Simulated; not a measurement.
# Debugging a many-body input for Sr2Ta2O7 (Cmcm)

A first try at the G0W0 gap of Sr2Ta2O7 (Cmcm), what the program said, and an input that works.

Program: an electronic-structure code. Level of theory: G0W0 on LDA, plane waves, PAW. Results are calculated unless marked as measured.

## Step 1: The structure

It takes space group Cmcm (No. 63, orthorhombic). Conventional cell: a = 3.961 Å, b = 27.373 Å, c = 5.711 Å, α = 90.00°, β = 90.00°, γ = 90.00°. Sr has 6 O at 2.49 to 2.58 Å nearest. Sr has 12 O at 2.62 to 2.86 Å nearest. Nearest to Ta lie 6 O at 1.87 to 2.15 Å. Nearest to Ta lie 6 O at 1.91 to 2.07 Å. Nearest to O lie 2 Ta at 2.07 Å and 4 Sr at 2.84 Å. Nearest to O lie 2 Ta at 1.99 Å and 3 Sr at 2.73 to 2.86 Å. Farther neighbours and most contacts between anions are not listed.

The cell and positions are those that the Materials Project relaxed with its own functionals (PBE, PBE+U or r2SCAN), kept fixed. Spin-orbit coupling is left out unless a step names it. The default PAW set here is soft_2. Its files were made with PBE.

## Step 2: First try

Contents of input.yaml:

```yaml
crystal:
  lattice:
    - [1.98040119, -13.6865885, 0.0]
    - [1.98040119, 13.6865885, 0.0]
    - [0.0, 0.0, 5.7114251]
  atoms:
    - { symbol: Sr, position: [0.28630084, 0.71369916, 0.75] }
    - { symbol: Sr, position: [0.71369916, 0.28630084, 0.25] }
    - { symbol: Sr, position: [0.44684556, 0.55315444, 0.25] }
    - { symbol: Sr, position: [0.55315444, 0.44684556, 0.75] }
    - { symbol: Ta, position: [0.84052799, 0.15947201, 0.25] }
    - { symbol: Ta, position: [0.15947201, 0.84052799, 0.75] }
    - { symbol: Ta, position: [0.94508996, 0.05491004, 0.75] }
    - { symbol: Ta, position: [0.05491004, 0.94508996, 0.25] }
    - { symbol: O, position: [0.0, 0.0, 0.0] }
    - { symbol: O, position: [0.0, 0.0, 0.5] }
    - { symbol: O, position: [0.54672489, 0.45327511, 0.25] }
    - { symbol: O, position: [0.45327511, 0.54672489, 0.75] }
    - { symbol: O, position: [0.90089705, 0.09910295, 0.0081092] }
    - { symbol: O, position: [0.09910295, 0.90089705, 0.9918908] }
    - { symbol: O, position: [0.09910295, 0.90089705, 0.5081092] }
    - { symbol: O, position: [0.90089705, 0.09910295, 0.4918908] }
    - { symbol: O, position: [0.79384552, 0.20615448, 0.48829209] }
    - { symbol: O, position: [0.20615448, 0.79384552, 0.51170791] }
    - { symbol: O, position: [0.20615448, 0.79384552, 0.98829209] }
    - { symbol: O, position: [0.79384552, 0.20615448, 0.01170791] }
    - { symbol: O, position: [0.35098329, 0.64901671, 0.25] }
    - { symbol: O, position: [0.64901671, 0.35098329, 0.75] }
kpoints:
  mp_grid: { grid: [4, 4, 2] }
hamiltonian:
  xc: lda
scf:
  occupations: { method: fixed }
gw:
  n_empty_bands: 4
  ecut_chi: 40
  qp_bands: [v4, c4]
  qp_kpoints: band_edges
  screening: { model: contour_deformation }
```

Started as:

```console
$ dft run input.yaml --threads 24 --pin off --max-ram 82944MiB --backend cuda --events-out ev --progress --plain --runs-dir out --devices 1 --max-vram 78GiB
```

Numbers of over 12 decimals in the logs are rounded to 6 here.

The log of the run:

```text
GPUs: using 1 of 1 available (devices: 1).
Engine: dft, aarch64-unknown-linux-gnu
Pseudopotentials: kind: paw
Pseudopotential: Sr, paw, valence charge 10, recommended cutoff 420 eV (normal), Sr.paw
Pseudopotential: Ta, paw, valence charge 13, recommended cutoff 420 eV (normal), Ta.paw
Pseudopotential: O, paw, valence charge 6, recommended cutoff 420 eV (normal), O.paw
Functional definition: SPW92
  exchange = slater_x
  correlation = pw_c
[...]
Crystal: 22 atoms, lattice volume = 309.616 Å³
Basis set: ecut = 420 eV, 6073 PW (Γ)
Bands: 110, of which v1, the nominal top of the filled ones, is band 88 counted from 1 (87 counted from 0)
Symmetry: 8 space group operations
Space group: Cmcm (ITA 63), of the structure as read, at distance tolerance 6.8e-5 Å
k-points: 14 of 32
Non-local potential: Sr, projectors of the file, l = 0: 3, l = 1: 2, l = 2: 2
Non-local potential: Ta, projectors of the file, l = 0: 3, l = 1: 2, l = 2: 2, l = 3: 1
Non-local potential: O, projectors of the file, l = 0: 2, l = 1: 2, l = 2: 1
PAW form: soft (Blöchl's): semilocal exchange-correlation on the pseudo side does not see the compensation charge
PAW frozen core: Sr, regenerated for the run's functional, and the local potential with it (the file was generated under x = pbe(κ = 0.804, μ = 0.219515), c = pbe(β = 0.066725))
PAW frozen core: Ta, regenerated for the run's functional, and the local potential with it (the file was generated under x = pbe(κ = 0.804, μ = 0.219515), c = pbe(β = 0.066725))
PAW frozen core: O, regenerated for the run's functional, and the local potential with it (the file was generated under x = pbe(κ = 0.804, μ = 0.219515), c = pbe(β = 0.066725))
PAW one-centre angular grid: Sr, 110 points (default); XC on 64 Gauss nodes
PAW one-centre angular grid: Ta, 590 points (default); XC on 64 Gauss nodes
PAW one-centre angular grid: O, 110 points (default); XC on 64 Gauss nodes
Initial density: superposition of atomic densities (neutral atoms: chi_scale 0, normalization atom), corrected by the library's trained network
Initial wavefunctions: pseudopotential atomic-orbital guess
[...]
Functional: x = slater, c = lda
SCF iter   1: F=—  HF=-60315.439133 eV  |F-HF|=—  |Δ(HF+E_count)|=         —  Δρ=1.89e-2  dr2=1.15e0  ethr=1.77e-3  ⟨swp⟩=5.1  Hψ=6165  notcnv=0  defer=275
preconditioner: auto → Resta (q_TF=auto, 2.483 Å⁻¹)  ε∞=4.6  [insulator: Δε(μ)=2.575 eV  Ē_g=13.037 eV  n_scr=78 (ndim 8)  ℏωp=24.6 eV  f_vac=0.075  ε∞_Penn≈4.6]
SCF iter   2: F=—  HF=-60315.211738 eV  |F-HF|=—  |Δ(HF+E_count)|=   2.27e-1  Δρ=7.06e-3  dr2=8.98e-2  ethr=6.54e-4  ⟨swp⟩=2.4  Hψ=2483  notcnv=0  defer=273
SCF iter   3: F=—  HF=-60315.190000 eV  |F-HF|=—  |Δ(HF+E_count)|=   2.17e-2  Δρ=2.26e-3  dr2=1.02e-2  ethr=5.10e-5  ⟨swp⟩=2.2  Hψ=2260  notcnv=0  defer=279
SCF iter   4: F=—  HF=-60315.187737 eV  |F-HF|=—  |Δ(HF+E_count)|=   2.26e-3  Δρ=1.03e-3  dr2=2.83e-3  ethr=5.81e-6  ⟨swp⟩=2.9  Hψ=1946  notcnv=0  defer=280
SCF iter   5: F=—  HF=-60315.187160 eV  |F-HF|=—  |Δ(HF+E_count)|=   5.76e-4  Δρ=1.87e-4  dr2=1.22e-4  ethr=1.61e-6  ⟨swp⟩=2.0  Hψ=2202  notcnv=0  defer=280
SCF iter   6: F=—  HF=-60315.187177 eV  |F-HF|=—  |Δ(HF+E_count)|=   1.64e-5  Δρ=8.73e-5  dr2=3.12e-5  ethr=6.93e-8  ⟨swp⟩=2.0  Hψ=1989  notcnv=0  defer=247
SCF iter   7: F=—  HF=-60315.187178 eV  |F-HF|=—  |Δ(HF+E_count)|=   1.60e-6  Δρ=5.02e-5  dr2=8.47e-6  ethr=1.77e-8  ⟨swp⟩=2.0  Hψ=2404  notcnv=0  defer=232
SCF iter   8: F=—  HF=-60315.187177 eV  |F-HF|=—  |Δ(HF+E_count)|=   8.80e-7  Δρ=1.98e-5  dr2=1.62e-6  ethr=4.81e-9  ⟨swp⟩=2.0  Hψ=2206  notcnv=0  defer=232
SCF iter   9: F=-60315.187178 eV  HF=-60315.187178 eV  |F-HF|=2.01e-8  |Δ(HF+E_count)|=   1.96e-7  Δρ=4.56e-6  dr2=9.57e-8  ethr=5.68e-11  ⟨swp⟩=15.9  Hψ=9473  notcnv=0
SCF 1 converged in 9 iterations: F = -60315.187178 eV  dr2 = 9.57e-8
[...]
NSCF: frozen V_eff on 14 k-points
[...]
SCF converged after 9 iterations
[...]
7    85      7.6414   -25.6699     3.0247   -20.7430  0.7715     5.5755     5.7392  root ?
     7    86      7.6414   -25.6699     3.0247   -20.7430  0.7715     5.5755     5.7392  root ?
     7    87      7.7911   -25.7787     3.1692   -20.8591  0.7626     5.9100     6.0406  root ?
     7    88      7.7911   -25.7787     3.1692   -20.8591  0.7626     5.9100     6.0406  root ?
     7    89     12.9254   -14.7534    -2.2844   -20.8955  0.8516    17.4667    16.7830  root ?
     7    90     12.9254   -14.7534    -2.2844   -20.8955  0.8516    17.4667    16.7830  root ?
     7    91     13.0911   -14.6939    -2.2211   -20.9548  0.8594    17.8214    17.1310  root ?
     7    92     13.0911   -14.6939    -2.2211   -20.9548  0.8594    17.8214    17.1310  root ?
     8    85      7.3902   -26.0307     2.9526   -21.1140  0.7785     5.2533     5.4261  root ?
     8    86      7.4784   -25.4106     3.0401   -20.4072  0.7696     5.3249     5.5152  root ?
     8    87      7.6567   -25.6638     2.9623   -20.6419  0.7770     5.3831     5.5970  root ?
     8    88      7.9298   -25.8723     3.0455   -20.8515  0.7749     5.7769     5.9545  root ?
     8    89     11.4437   -13.3073    -1.8771   -18.9830  0.8570    15.6487    15.2423  root ?
     8    90     11.7869   -13.8718    -2.4395   -19.7402  0.8238    15.6752    15.2158  root ?
[...]
13    88      7.3215   -25.2916     3.0950   -20.2756  0.7663     5.2160     5.4005  root ?
    13    89     11.2291   -14.0001    -2.0785   -19.5361  0.8361    15.0643    14.6866  root ?
    13    90     11.2291   -14.0001    -2.0785   -19.5361  0.8361    15.0643    14.6866  root ?
    13    91     11.7532   -13.9070    -2.1134   -19.6788  0.8516    15.9397    15.4116  root ?
    13    92     11.7532   -13.9070    -2.1134   -19.6788  0.8516    15.9397    15.4116  root ?
```

Run time: 9 s. Hardware: 1 × NVIDIA GB200 (shared by 2 runs) with 24 threads of Arm Neoverse V2, shared host; peak memory 1.5 GiB; 24 s of CPU time.

The column dr2 measures how far the density is from self-consistency, as an energy; F and HF (Harris–Foulkes) agree once it is small.

**Diagnosis.**

The run ended normally, though the input holds a fault or crude settings.

The fault: four empty bands in G0W0. The sums over empty states are cut off almost at the gap, so screening and correlation are far from complete.

It printed a gap of 8.34 eV, which is an artefact of the settings.

## Step 3: A better input

Now the one-shot GW correction: screening in the RPA, then the self-energy of the levels asked for.

Changes to input.yaml since step 2:

```diff
@@ -35,4 +35,4 @@
 gw:
-  n_empty_bands: 4
-  ecut_chi: 40
+  n_empty_bands: 429
+  ecut_chi: 72
   qp_bands: [v4, c4]
```

The log of the run:

```text
GPUs: using 1 of 1 available (devices: 1).
[...]
Crystal: 22 atoms, lattice volume = 309.616 Å³
Basis set: ecut = 420 eV, 6073 PW (Γ)
Bands: 110, of which v1, the nominal top of the filled ones, is band 88 counted from 1 (87 counted from 0)
[... 1 set-up line as in the run before ...]
[...]
k-points: 14 of 32
[...]
SCF iter   1: F=—  HF=-60315.439133 eV  |F-HF|=—  |Δ(HF+E_count)|=         —  Δρ=1.89e-2  dr2=1.15e0  ethr=1.77e-3  ⟨swp⟩=5.1  Hψ=6165  notcnv=0  defer=275
[...]
SCF iter   9: F=-60315.187178 eV  HF=-60315.187178 eV  |F-HF|=2.01e-8  |Δ(HF+E_count)|=   1.96e-7  Δρ=4.56e-6  dr2=9.57e-8  ethr=5.68e-11  ⟨swp⟩=15.9  Hψ=9473  notcnv=0
SCF 1 converged in 9 iterations: F = -60315.187178 eV  dr2 = 9.57e-8
[...]
NSCF: frozen V_eff on 14 k-points
[...]
SCF converged after 9 iterations
[...]
6    92     13.0306   -14.0123    -4.6761   -20.3447  0.7820    14.7349    14.6869  root
     7    85      7.6414   -25.6699     4.7028   -20.7430  0.7494     7.4165     7.4172  root
     7    86      7.6414   -25.6699     4.7028   -20.7430  0.7494     7.4165     7.4172  root
     7    87      7.7911   -25.7787     4.7402   -20.8591  0.7499     7.6111     7.6116  root
     7    88      7.7911   -25.7787     4.7402   -20.8591  0.7499     7.6111     7.6116  root
     7    89     12.9254   -14.7534    -4.4872   -20.8955  0.7817    14.6245    14.5803  root
     7    90     12.9254   -14.7534    -4.4872   -20.8955  0.7817    14.6245    14.5803  root
     7    91     13.0911   -14.6939    -4.5757   -20.9548  0.7798    14.8258    14.7763  root
[...]
13    89     11.2291   -14.0001    -4.0226   -19.5361  0.7997    12.7693    12.7425  root
    13    90     11.2291   -14.0001    -4.0226   -19.5361  0.7997    12.7693    12.7425  root
    13    91     11.7532   -13.9070    -4.2045   -19.6788  0.7960    13.3523    13.3206  root
    13    92     11.7532   -13.9070    -4.2045   -19.6788  0.7960    13.3523    13.3206  root
```

It took 46 s on 1 × NVIDIA GB200 (shared by 2 runs) with 24 threads; peak memory 2.8 GiB; 2.2 min of CPU time.

Numbers from this step:

| Quantity | Value |
| --- | --- |
| bands summed | 517 |
| RPA ε∞ on this mesh (eigenvalues) | 4.158, 4.501, 4.749 |
| plane waves in the screening matrix | 427 |
| q-points in the mesh | 32 |
| G0W0 gap on the mesh | 4.592 eV |
| k of the valence top | 0, 0, 0 |
| k of the conduction bottom | 0, 0, 0 |
| starting gap on the mesh | 2.893 eV |
| Z at the valence top | 0.7503 |
| Z at the conduction bottom | 0.8058 |
| least direct G0W0 gap on the computed points | 4.592 eV |

The gap on the mesh goes from 2.89 eV to 4.59 eV, a correction of +1.70 eV. Between the two edge states, bare exchange in place of the xc potential would open the gap by 10.47 eV, and correlation takes back 8.78 eV.

## Step 4: What came out

```
first try  : converged after 9 s
better run : G0W0 gap on the mesh 4.59 eV (4×4×2 mesh, 429 empty bands, screening to 72 eV)
```

**Reading.** The second run differs in: empty bands and screening cutoff (eV). Bands and cutoff are finite, so the gap is not at the basis limit. The miss can reach some tenths of an eV and take either sign; the mesh is an error of its own. The 4×4×2 mesh is coarse for this cell (its supercell is 11 Å along the shortest edge). The RPA ε∞ on it, from the LDA start, is 4.16, 4.50 and 4.75; such meshes misread the long-range screening, most where the gap is narrow. The many-body steps are scalar-relativistic: spin-orbit coupling is not in them.

[Paths, hosts, dates, memory and timing lines, banners, echoed tables and standing remarks are left out of the program output.]

[Logs are printed without paths, hosts, clocks, repeated set-up lines and the standing remarks that a program may print on its own settings, such as how far it seeks lower states.]

[Runs of the session that timed out or met a known fault of the program may be left out.]

[Cells called generated may have been cut or substituted from an entry of the Crystallography Open Database or the Materials Project.]

[Hosts, paths, dates, database ids (printed as entryN), source tags and the programs' standing remarks are cut or masked in the printed files.]
